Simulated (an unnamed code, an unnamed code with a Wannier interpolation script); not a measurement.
## From a coarse GW mesh to bands everywhere: SiC (F-43m)

Wanted: quasiparticle gap and band widths of SiC (F-43m) over the whole zone.

Calculated with the unnamed code; LDA, Wannier functions and G0W0, plane waves, PAW.

**Experimental background.**

- Gap 2.4 eV: Tauc optical (indirect) gap of annealed polycrystalline 3C-SiC; UV-VIS spectroscopic ellipsometry, Tauc analysis; film (CVD ultrathin polycrystalline film, annealed, about 5 nm grains) (“On-Demand CMOS-Compatible Fabrication of Ultrathin Self-Aligned SiC Nanowire Arrays”, 2018, pmc:6267454).

- Gap 2.39 eV: band gap at cryogenic temperature; bulk crystal (literature value) (quoted in “Silicon carbide diodes for neutron detection”, 2020, arxiv:2009.14696).

### 1. Set-up

The structure is cubic, space group F-43m (No. 216). The conventional cell has a = 4.358 Å, b = 4.358 Å, c = 4.358 Å, α = 90.00°, β = 90.00°, γ = 90.00°. Si has 4 C at 1.89 Å nearest. C has 4 Si at 1.89 Å nearest. Farther neighbours are not listed.

The cell and positions come from the Crystallography Open Database and are kept as given unless a step says otherwise.

### 2. LDA bands

The cheap functional maps the bands first; the places of the edges decide which points the dearer methods must see.

This step: DFT, LDA, plane waves, PAW; PAW set soft_1.

input.yaml

```yaml
crystal:
  lattice:
    - [0.0, 2.179, 2.179]
    - [2.179, 0.0, 2.179]
    - [2.179, 2.179, 0.0]
  atoms:
    - { symbol: Si, position: [0.0, 0.0, 0.0] }
    - { symbol: C, position: [0.75, 0.75, 0.75] }
kpoints:
  mp_grid: { grid: [10, 10, 10] }
  band_path:
    path:
      - [[0.0, 0.0, 0.0], [-0.5, -0.5, 0.0], [-0.375, -0.375, 0.25]]
      - [[-0.375, 0.0, 0.375], [0.0, 0.0, 0.0], [0.0, 0.0, 0.5], [-0.5, -0.25, 0.25], [-0.5, -0.5, 0.0]]
    npoints: 10
hamiltonian:
  xc: lda
  pseudopotentials: { kind: paw, paw: { folder: soft_1 }, xc_functional: pbe }
scf:
  occupations: { method: fermi_dirac, width: 0.02 }
  n_extra_bands: 30
output:
  eigenvalues: true
  fatbands: true
  write_density: true
  write_potential: true
  elf: true
  volumetric_format: npy
```

Started as:

```bash
$ dft run input.yaml --threads 12 --pin off --max-ram 22118MiB --backend cpu --events-out ev --progress --plain --runs-dir out
```

Numbers of over 12 decimals in the logs are rounded to 6 here.

Log:

```text
scf.n_extra_bands = 30 over 4 filled bands (N_el = 8.0): the run solves 34 bands
Engine: dft, x86_64-unknown-linux-gnu
Pseudopotentials: kind: paw
Pseudopotential: Si, paw, valence charge 4, recommended cutoff 420 eV (normal), soft_1/Si.paw
Pseudopotential: C, paw, valence charge 4, recommended cutoff 420 eV (normal), soft_1/C.paw
Functional definition: SPW92
  exchange = slater_x
  correlation = pw_c
Crystal: 2 atoms, lattice volume = 20.692 Å³
Basis set: ecut = 420 eV, 411 PW (Γ)
Bands: 34, of which v1, the nominal top of the filled ones, is band 4 counted from 1 (3 counted from 0)
Symmetry: 24 space group operations
Space group: F-43m (ITA 216), of the structure as read, at distance tolerance 2.7e-5 Å
k-points: 47 of 1000 (time reversal used)
Non-local potential: Si, projectors of the file, l = 0: 2, l = 1: 2, l = 2: 1
Non-local potential: C, projectors of the file, l = 0: 2, l = 1: 2, l = 2: 1
PAW form: soft (Blöchl's): semilocal exchange-correlation on the pseudo side does not see the compensation charge
PAW frozen core: Si, regenerated for the run's functional, and the local potential with it (the file was generated under x = pbe(κ = 0.804, μ = 0.219515), c = pbe(β = 0.066725))
PAW frozen core: C, regenerated for the run's functional, and the local potential with it (the file was generated under x = pbe(κ = 0.804, μ = 0.219515), c = pbe(β = 0.066725))
PAW one-centre angular grid: Si, 110 points (default); XC on 64 Gauss nodes
PAW one-centre angular grid: C, 110 points (default); XC on 64 Gauss nodes
Initial density: superposition of atomic densities (chi_scale 0.1, normalization cell, long waves kept (reshape's long-wave potential 0.00 eV rms))
Initial wavefunctions: pseudopotential atomic-orbital guess
Functional: x = slater, c = lda
SCF iter   1: F=—  HF=-853.735578 eV  |F-HF|=—  |Δ(HF+E_count)|=         —  Δρ=1.37e-1  dr2=4.75e0  ethr=3.10e-3  ⟨swp⟩=5.5  Hψ=8439  notcnv=0  defer=650
preconditioner: auto → none  [insulator: Δε(μ)=3.327 eV  Ē_g=41.928 eV  σ=0.020 eV  W_gap=1.00  n_scr=0 (ndim 8)  ℏωp=23.1 eV  f_vac=0.000  D(μ)=0.00/eV (n_scr^D=0)  ε∞_Penn≈1.3]
SCF iter   2: F=—  HF=-852.463706 eV  |F-HF|=—  |Δ(HF+E_count)|=    1.27e0  Δρ=5.75e-2  dr2=8.36e-1  ethr=3.10e-3  ⟨swp⟩=2.0  Hψ=2202  notcnv=0  defer=1153
SCF iter   3: F=—  HF=-852.199106 eV  |F-HF|=—  |Δ(HF+E_count)|=   2.65e-1  Δρ=2.83e-3  dr2=7.41e-4  ethr=3.10e-3  ⟨swp⟩=2.5  Hψ=897  notcnv=0  defer=1153
SCF iter   4: F=—  HF=-852.199245 eV  |F-HF|=—  |Δ(HF+E_count)|=   1.40e-4  Δρ=4.30e-4  dr2=1.97e-5  ethr=9.26e-6  ⟨swp⟩=2.3  Hψ=1596  notcnv=0  defer=1149
SCF iter   5: F=—  HF=-852.199252 eV  |F-HF|=—  |Δ(HF+E_count)|=   6.55e-6  Δρ=4.17e-5  dr2=2.58e-7  ethr=2.47e-7  ⟨swp⟩=1.8  Hψ=1003  notcnv=0  defer=1149
SCF iter   6: F=-852.199252 eV  HF=-852.199252 eV  |F-HF|=2.72e-10  |Δ(HF+E_count)|=   5.57e-8  Δρ=2.46e-6  dr2=6.37e-10  ethr=1.25e-9  ⟨swp⟩=12.6  Hψ=13289  notcnv=0
SCF 1 converged in 6 iterations: F = -852.199252 eV  dr2 = 6.37e-10
[...]
NSCF: frozen V_eff on 62 k-points
SCF converged after 6 iterations
Free energy (F): -852.199252 eV
Harris-Foulkes:  -852.199252 eV  (|F-HF|=2.72e-10)
Internal energy: -852.199252 eV  (E = F + TS)
E sigma→0 (E₀):  -852.199252 eV
Fermi energy:    9.905228 eV
--- Per-component energies (eV) ---
  E_band       = 27.031133
  E_kinetic    = 133.245631
  E_local      = -97.105743  (includes V_loc(G=0)·N_el)
  E_nonlocal   = 47.167978
  E_hartree    = 31.530004
  E_xc         = -104.843464
  E_vxc        = -108.660509  (∫ρ·V_xc dr)
  E_paw        = -577.557086  (= ΣΔE_a)
  E_vpaw       = -10.676166  (= ΣTr[D̂ρ^β])
  E_aug_tail   = 0.000045  (compensation charges beyond the density's cutoff)
  E_ewald      = -284.783780
  E_core_change = 0.147163  (= ΣΔE_core)
  E_smearing   = -0.000000  (= −TS)
  E_closure    = 0.000000  (closes the sum)
  Σ components = -852.199252   (vs F -852.199252, Δ=0.00e0)
--- Band table (eV; the first three rows and the last of 47) ---
  k-point 0: bands = [-6.0779, 9.2459, 9.2459, 9.2459, 15.5063, 16.4417, 16.4417, 16.4417, ... 26 higher]
  k-point 1: bands = [-5.8819, 8.2470, 9.1112, 9.1112, 15.7249, 16.6834, 16.6834, 16.7333, ... 26 higher]
  k-point 2: bands = [-5.3022, 6.1361, 8.8024, 8.8024, 15.3961, 17.0435, 17.0435, 17.9289, ... 26 higher]
  k-point 46: bands = [-0.7578, 2.0936, 4.4205, 4.6476, 13.8674, 17.1733, 19.1794, 20.2908, ... 26 higher]
```

Run time: 1.6 s. Hardware: 12 threads of AMD EPYC 7R13 (Zen 3), shared host; peak memory 0.39 GiB.

Numbers from this step:

```yaml
filled_bands: 4
gap: 1.317 eV
valence_top_at: Γ
conduction_bottom_at: X
least_direct_gap: 4.515 eV
```

The gap is indirect, with the least direct gap 3.20 eV higher.

Valence density in the ac plane of a cell with a along [110], b along [-110] and c along [001] of the cube at fractional y = 0.000, with atoms of Si and C within 0.2 Å of it. It is the smooth field of the valence electrons, not physical close to the nuclei.

Ten even steps from '0' (0.1 e/Å³) to '9' (1.7 e/Å³), each cell a mean:
```
01110111001100110
11000001111000011
11000001110000001
00000000000000000
00000000000000000
00011100000011000
00123210000233200
01368620001487410
12599942113799731
13699953124799742
13466642124566531
01222221012222220
```
Columns run along a (6.2 Å), rows up along c (4.4 Å), edges of the conventional cell, whose origin can differ from the input's. Atoms in or near the plane, at fractional coordinates: Si at (0.50, 0.00), Si at (0.00, 0.00), C at (0.75, 0.25), C at (0.25, 0.25).

ELF in the ac plane of a cell with a along [110], b along [-110] and c along [001] of the cube at fractional y = 0.000, with atoms of Si and C within 0.2 Å of it. It is the smooth field of the valence electrons, not physical close to the nuclei.

Ten even steps from '0' (0.02) to '9' (0.90), each cell a mean:
```
22443432223433432
33210123333211233
43100013432100123
11000001111000011
00011100000011000
00145410000355300
01478741003688620
13666763125766752
36841486347722774
48963798469844896
38997997359988995
34887884336877863
```
Columns run along a (6.2 Å), rows up along c (4.4 Å), edges of the conventional cell, whose origin can differ from the input's. Atoms in or near the plane, at fractional coordinates: Si at (0.50, 0.00), Si at (0.00, 0.00), C at (0.75, 0.25), C at (0.25, 0.25).

### 3. Wannier functions (C:2s C:2p Si:3p) on 10×10×10

Localised functions give a small Hamiltonian that interpolates between mesh points at no cost.

This step: maximally localised Wannier functions, LDA, plane waves, PAW; PAW set soft_1.

input.yaml, the sections that differ from step 2:

```yaml
kpoints:
  mp_grid: { grid: [10, 10, 10] }
scf:
  occupations: { method: fixed }
  n_extra_bands: 30
output:
  wannier:
    kmesh: [10, 10, 10]
    projections:
      - { species: C, l: s, shell: 2 }
      - { species: C, l: p, shell: 2 }
      - { species: Si, l: p, shell: 3 }
    minimise: true
    write_hr: true
    seedname: w
    conv_tol: 1.0e-07
    max_iter: 4000
    disentanglement:
      window: [0.54, 34.01]
      frozen_window: [0.54, 13.36]
      conv_tol: 1.0e-08
# crystal, hamiltonian: as in step 2
```

Log:

```text
[...]
Crystal: 2 atoms, lattice volume = 20.692 Å³
Basis set: ecut = 420 eV, 411 PW (Γ)
Bands: 34, of which v1, the nominal top of the filled ones, is band 4 counted from 1 (3 counted from 0)
Symmetry: 24 space group operations
[...]
k-points: 47 of 1000 (time reversal used)
[...]
SCF iter   1: F=—  HF=-853.735597 eV  |F-HF|=—  |Δ(HF+E_count)|=         —  Δρ=1.37e-1  dr2=4.75e0  ethr=3.10e-3  ⟨swp⟩=4.0  Hψ=6217  notcnv=0  defer=1174
[...]
SCF iter   7: F=-852.199252 eV  HF=-852.199252 eV  |F-HF|=7.16e-11  |Δ(HF+E_count)|=   8.81e-9  Δρ=3.96e-6  dr2=1.09e-9  ethr=7.28e-10  ⟨swp⟩=1.0  Hψ=2243  notcnv=0
SCF 1 converged in 7 iterations: F = -852.199252 eV  dr2 = 1.09e-9
[...]
NSCF: frozen V_eff on 50 k-points
the Wannier pass solved 50 of the 1000 points of its mesh, and has the states at the others by symmetry: states obtained by the crystal's operations at points that were solved too leave a residual of 4.90e-13 eV (read by the count's bands and the next), within 5.56e-6 eV
SCF converged after 7 iterations
Free energy (F): -852.199252 eV
[...]
Internal energy: -852.199252 eV  (E = F + TS)
E sigma→0 (E₀):  -852.199252 eV
Fermi energy:    9.245878 eV
[...]
--- Band table (eV; the first three rows and the last of 47) ---
  k-point 0: bands = [-6.0779, 9.2459, 9.2459, 9.2459, 15.5063, 16.4417, 16.4417, 16.4417, ... 26 higher]
  k-point 1: bands = [-5.8819, 8.2470, 9.1112, 9.1112, 15.7249, 16.6834, 16.6834, 16.7333, ... 26 higher]
  k-point 2: bands = [-5.3022, 6.1361, 8.8024, 8.8024, 15.3961, 17.0435, 17.0435, 17.9289, ... 26 higher]
  k-point 46: bands = [-0.7578, 2.0936, 4.4205, 4.6476, 13.8674, 17.1733, 19.1794, 20.2908, ... 26 higher]
Wannier search: line search 1 of at most 4000: gauge-dependent spread (as the search counts it) 19.6441754 Å², largest recent change 2.7e0 Å² and fall left 1.6e0 Å² against conv_tol 1.0e-7 Å², 0 stops escaped
```

Elapsed: 14 s, on 12 threads; peak memory 0.61 GiB.

This step gave:

- gauge-invariant spread: 8.467 Å²
- diagonal spread: 0.05008 Å²
- off-diagonal spread: 0.6596 Å²
- total spread: 9.176 Å²
- least projectability: -1.03e-16
- localisation steps: 65
- disentanglement steps: 70
- r.m.s. interpolation error: 0.005797 eV
- r.m.s. error near the gap: 0.007315 eV

Near the gap the model misses directly solved bands by 7.3 meV r.m.s. and by 35 meV at most in the window tested. This tests the starting bands, not the corrections carried with them.

Wannier functions, by row:

| function | x (Å) | y (Å) | z (Å) | spread (Å²) | nearest atom | distance (Å) |
| --- | --- | --- | --- | --- | --- | --- |
| 1 | 1.712 | 0.467 | 1.712 | 1.393 | Si1 | 0.809 |
| 2 | 3.274 | 3.266 | 3.271 | 1.201 | C2 | 0.006 |
| 3 | 3.266 | 3.274 | 3.271 | 1.201 | C2 | 0.006 |
| 4 | 3.266 | 3.266 | 3.263 | 1.201 | C2 | 0.006 |
| 5 | -0.467 | -0.467 | 0.467 | 1.393 | Si1 | 0.808 |
| 6 | 0.467 | 0.467 | 0.467 | 1.393 | Si1 | 0.809 |
| 7 | 0.467 | -0.467 | -0.467 | 1.393 | Si1 | 0.809 |

Frozen up to 4.12 eV; above it the model need not follow the bands. Electronic bands along the path, in eV, zero at the valence-band top:

| point | band 2 | band 3 | band 4 | band 5 | band 6 | band 7 | band 8 |
| --- | --- | --- | --- | --- | --- | --- | --- |
| Γ | 0.00 | 0.00 | 0.00 | 6.40 | 7.60 | 7.60 | 7.60 |
| halfway | -3.30 | -1.94 | -1.94 | 3.96 | 7.84 | 10.58 | 10.58 |
| X | -7.82 | -3.20 | -3.20 | 1.32 | 4.28 | 13.84 | 13.84 |
| halfway | -7.65 | -4.24 | -3.04 | 2.03 | 7.04 | 13.19 | 13.48 |
| U | -7.30 | -5.58 | -2.60 | 3.03 | 9.55 | 11.77 | 12.69 |
| jump to K | -7.30 | -5.58 | -2.60 | 3.03 | 9.55 | 11.77 | 12.69 |
| halfway | -4.44 | -2.94 | -0.54 | 6.91 | 8.16 | 8.28 | 10.34 |
| Γ | 0.00 | 0.00 | 0.00 | 6.40 | 7.60 | 7.60 | 7.60 |
| halfway | -4.28 | -0.61 | -0.61 | 6.33 | 8.20 | 8.20 | 9.41 |
| L | -8.56 | -1.06 | -1.06 | 5.68 | 8.17 | 8.17 | 10.67 |
| halfway | -7.85 | -3.72 | -2.27 | 5.37 | 8.12 | 10.22 | 12.18 |
| W | -7.04 | -5.01 | -4.71 | 5.27 | 9.38 | 9.99 | 13.88 |
| halfway | -7.51 | -4.09 | -4.07 | 3.02 | 8.06 | 11.96 | 13.88 |
| X | -7.82 | -3.20 | -3.20 | 1.32 | 4.28 | 13.84 | 13.84 |

The same for Kohn-Sham, solved directly:

| point | band 2 | band 3 | band 4 | band 5 | band 6 | band 7 | band 8 |
| --- | --- | --- | --- | --- | --- | --- | --- |
| Γ | 0.00 | 0.00 | 0.00 | 6.26 | 7.20 | 7.20 | 7.20 |
| X | -7.82 | -3.20 | -3.20 | 1.32 | 4.19 | 13.81 | 13.81 |
| U | -7.29 | -5.57 | -2.60 | 3.04 | 7.65 | 11.70 | 12.29 |
| K | -7.29 | -5.57 | -2.60 | 3.04 | 7.65 | 11.70 | 12.29 |
| Γ | 0.00 | 0.00 | 0.00 | 6.26 | 7.20 | 7.20 | 7.20 |
| L | -8.56 | -1.06 | -1.06 | 5.38 | 7.14 | 7.14 | 9.91 |
| W | -7.04 | -5.02 | -4.71 | 5.14 | 9.33 | 9.36 | 9.62 |
| X | -7.82 | -3.20 | -3.20 | 1.32 | 4.19 | 13.81 | 13.81 |

The first set of electronic bands as a text plot (rows in eV, shown from -8.0 to 7.3 only):

```
    7.0 |  +           +        +++++    +                    +
    6.4 |++      +             +     ++++ ++++
    5.7 |   +                ++               ++++++++
    5.1 |    ++   ++  +                               ++++++   +
    4.4 |           ++      +                               +   +
    3.8 |      +           +                                 +
    3.2 |       +         +
    2.5 |        +      ++                                    +
    1.9 |         ++   +                                       +
    1.3 |           +++                                         +
    0.6 |
    0.0 |**                      **********
   -0.7 |  **                  **   **     ****
   -1.3 |   ***              **   ***    *     ******
   -1.9 |      *           **    *        *        * *
   -2.6 |    ** **       **       **                * **
   -3.2 |      *  *******       **         *         *  *      **
   -3.9 |                      *                      *       *
   -4.5 |       *      *     ** *           *          * *****
   -5.1 |        *      **  *  *             *          ****
   -5.8 |                 **
   -6.4 |         **         **               *
   -7.0 |                 ***                           *****
   -7.7 |           ******                     *      **     ****
         Γ           X  U|K            Γ         L        W     X
```

### 4. G0W0 at every point of the mesh: 10×10×10 mesh, 95 empty bands, screening to 160 eV, PAW set soft_1 files

G0W0 replaces the xc potential by the self-energy, built once from these orbitals. Only a window of levels is corrected, while the sums run over the empty bands that the input names.

This step: G0W0 on LDA, plane waves, PAW; PAW set soft_1.

input.yaml, the sections that differ from step 3:

```yaml
scf:
  occupations: { method: fixed }
gw:
  n_empty_bands: 95
  ecut_chi: 160.0
  qp_bands: [v3, c1]
  screening: { model: contour_deformation }
# crystal, kpoints, hamiltonian: as in step 3
# output: removed
```

Log:

```text
[...]
Crystal: 2 atoms, lattice volume = 20.692 Å³
Basis set: ecut = 420 eV, 411 PW (Γ)
Bands: 8, of which v1, the nominal top of the filled ones, is band 4 counted from 1 (3 counted from 0)
Symmetry: 24 space group operations
[...]
k-points: 47 of 1000 (time reversal used)
[...]
SCF iter   1: F=—  HF=-853.735321 eV  |F-HF|=—  |Δ(HF+E_count)|=         —  Δρ=1.37e-1  dr2=4.76e0  ethr=3.10e-3  ⟨swp⟩=4.4  Hψ=2616  notcnv=0  defer=47
[...]
SCF iter   7: F=-852.199252 eV  HF=-852.199252 eV  |F-HF|=4.81e-10  |Δ(HF+E_count)|=   3.15e-8  Δρ=5.66e-6  dr2=2.51e-9  ethr=1.25e-9  ⟨swp⟩=2.0  Hψ=752  notcnv=0
SCF 1 converged in 7 iterations: F = -852.199252 eV  dr2 = 2.51e-9
[...]
G₀W₀ screening: q 1/47
[... further progress lines ...]
[...]
SCF converged after 7 iterations
Free energy (F): -852.199252 eV
[...]
Internal energy: -852.199252 eV  (E = F + TS)
E sigma→0 (E₀):  -852.199252 eV
Fermi energy:    9.245874 eV
[...]
--- Band table (eV; the first three rows and the last of 47) ---
[...]
--- G₀W₀: contour deformation, 7 samples at zero and on the imaginary axis and 3 off it, 1000 q-points, 95 empty bands' worth ---
  eigenvalues of the whole cell's RPA ε∞ on this k-mesh (on a slab, of 1 + 4πα/V) = 6.7122, 6.7122, 6.7122; static W/v taken at q = 0 is 0.148983
  bands read: the sum over 99 bands ends inside a degenerate multiplet in 1 slot, whose members it reads at an even weight; the widest, k=3: bands 99 to 100 (counted from 1) at 1/2 each
    ik  band        ε_KS         Σx   Σc(E_QP)       V_xc       Z   E_QP_lin       E_QP  E_QP is
     0     2      9.2459   -18.2760     1.8562   -15.9355  0.7885     8.7601     8.7616  root
     0     3      9.2459   -18.2760     1.8562   -15.9355  0.7885     8.7601     8.7616  root
     0     4      9.2459   -18.2760     1.8562   -15.9355  0.7885     8.7601     8.7616  root
     0     5     15.5063    -9.7148    -5.3462   -15.6050  0.7795    16.0535    16.0502  root
     1     2      8.2470   -18.3261     2.1284   -15.6351  0.7837     7.6818     7.6843  root
     1     3      9.1112   -18.2843     1.8898   -15.9016  0.7881     8.6165     8.6181  root
     1     4      9.1112   -18.2843     1.8898   -15.9016  0.7881     8.6165     8.6181  root
     1     5     15.7249    -9.2043    -5.3083   -15.1269  0.7846    16.3431    16.3392  root
     2     2      6.1361   -18.7168     2.8911   -15.1394  0.7654     5.4437     5.4498  root
     2     3      8.8024   -18.3385     1.9787   -15.8454  0.7869     8.2861     8.2880  root
     2     4      8.8024   -18.3385     1.9787   -15.8454  0.7869     8.2861     8.2880  root
     2     5     15.3961    -8.9263    -5.1305   -14.7263  0.7948    16.0694    16.0656  root
     3     2      3.8222   -19.2126     3.8236   -14.6549  0.7379     3.0830     3.0882  root
     3     3      8.4849   -18.4350     2.0815   -15.8164  0.7854     7.9455     7.9477  root
[...]
45     5     14.3230    -7.5603    -4.8356   -13.0303  0.7960    14.9610    14.9573  root
    46     2      2.0936   -19.9562     4.3924   -14.8536  0.7275     1.3826     1.3833  root
    46     3      4.4205   -18.0450     3.3679   -13.9681  0.7501     3.7062     3.7115  root
    46     4      4.6476   -17.4801     3.0442   -13.7593  0.7568     3.9659     3.9711  root
    46     5     13.8674    -7.6737    -4.7226   -12.9980  0.7982    14.4723    14.4692  root
```

The job ended after 13 min (12 threads; peak memory 0.58 GiB; 22 min of CPU time).

This step gave:

| Property | Result |
| --- | --- |
| bands summed | 99 |
| RPA ε∞ on this mesh (eigenvalues) | 6.712, 6.712, 6.712 |
| plane waves in the screening matrix | 113 |
| q-points in the mesh | 1000 |
| G0W0 gap on the mesh | 2.211 eV |
| k of the valence top | 0, 0, 0 |
| k of the conduction bottom | 0, -0.5, -0.5 |
| starting gap on the mesh | 1.317 eV |
| Z at the valence top | 0.7885 |
| Z at the conduction bottom | 0.8178 |
| least direct G0W0 gap on the computed points | 5.606 eV |

The gap on the mesh goes from 1.32 eV to 2.21 eV, a correction of +0.89 eV. Between the two edge states, bare exchange in place of the xc potential would open the gap by 6.74 eV, and correlation takes back 5.84 eV.

(Continued in part 2 of 2.)

[Paths, hosts, dates, memory and timing lines, banners, echoed tables and standing remarks are left out of the program output.]

[Logs are printed without paths, hosts, clocks, repeated set-up lines and the standing remarks that a program may print on its own settings, such as how far it seeks lower states.]

[Runs of the session that timed out or met a known fault of the program may be left out.]

[Hosts, paths, dates, database ids (printed as entryN), source tags and the programs' standing remarks are cut or masked in the printed files.]
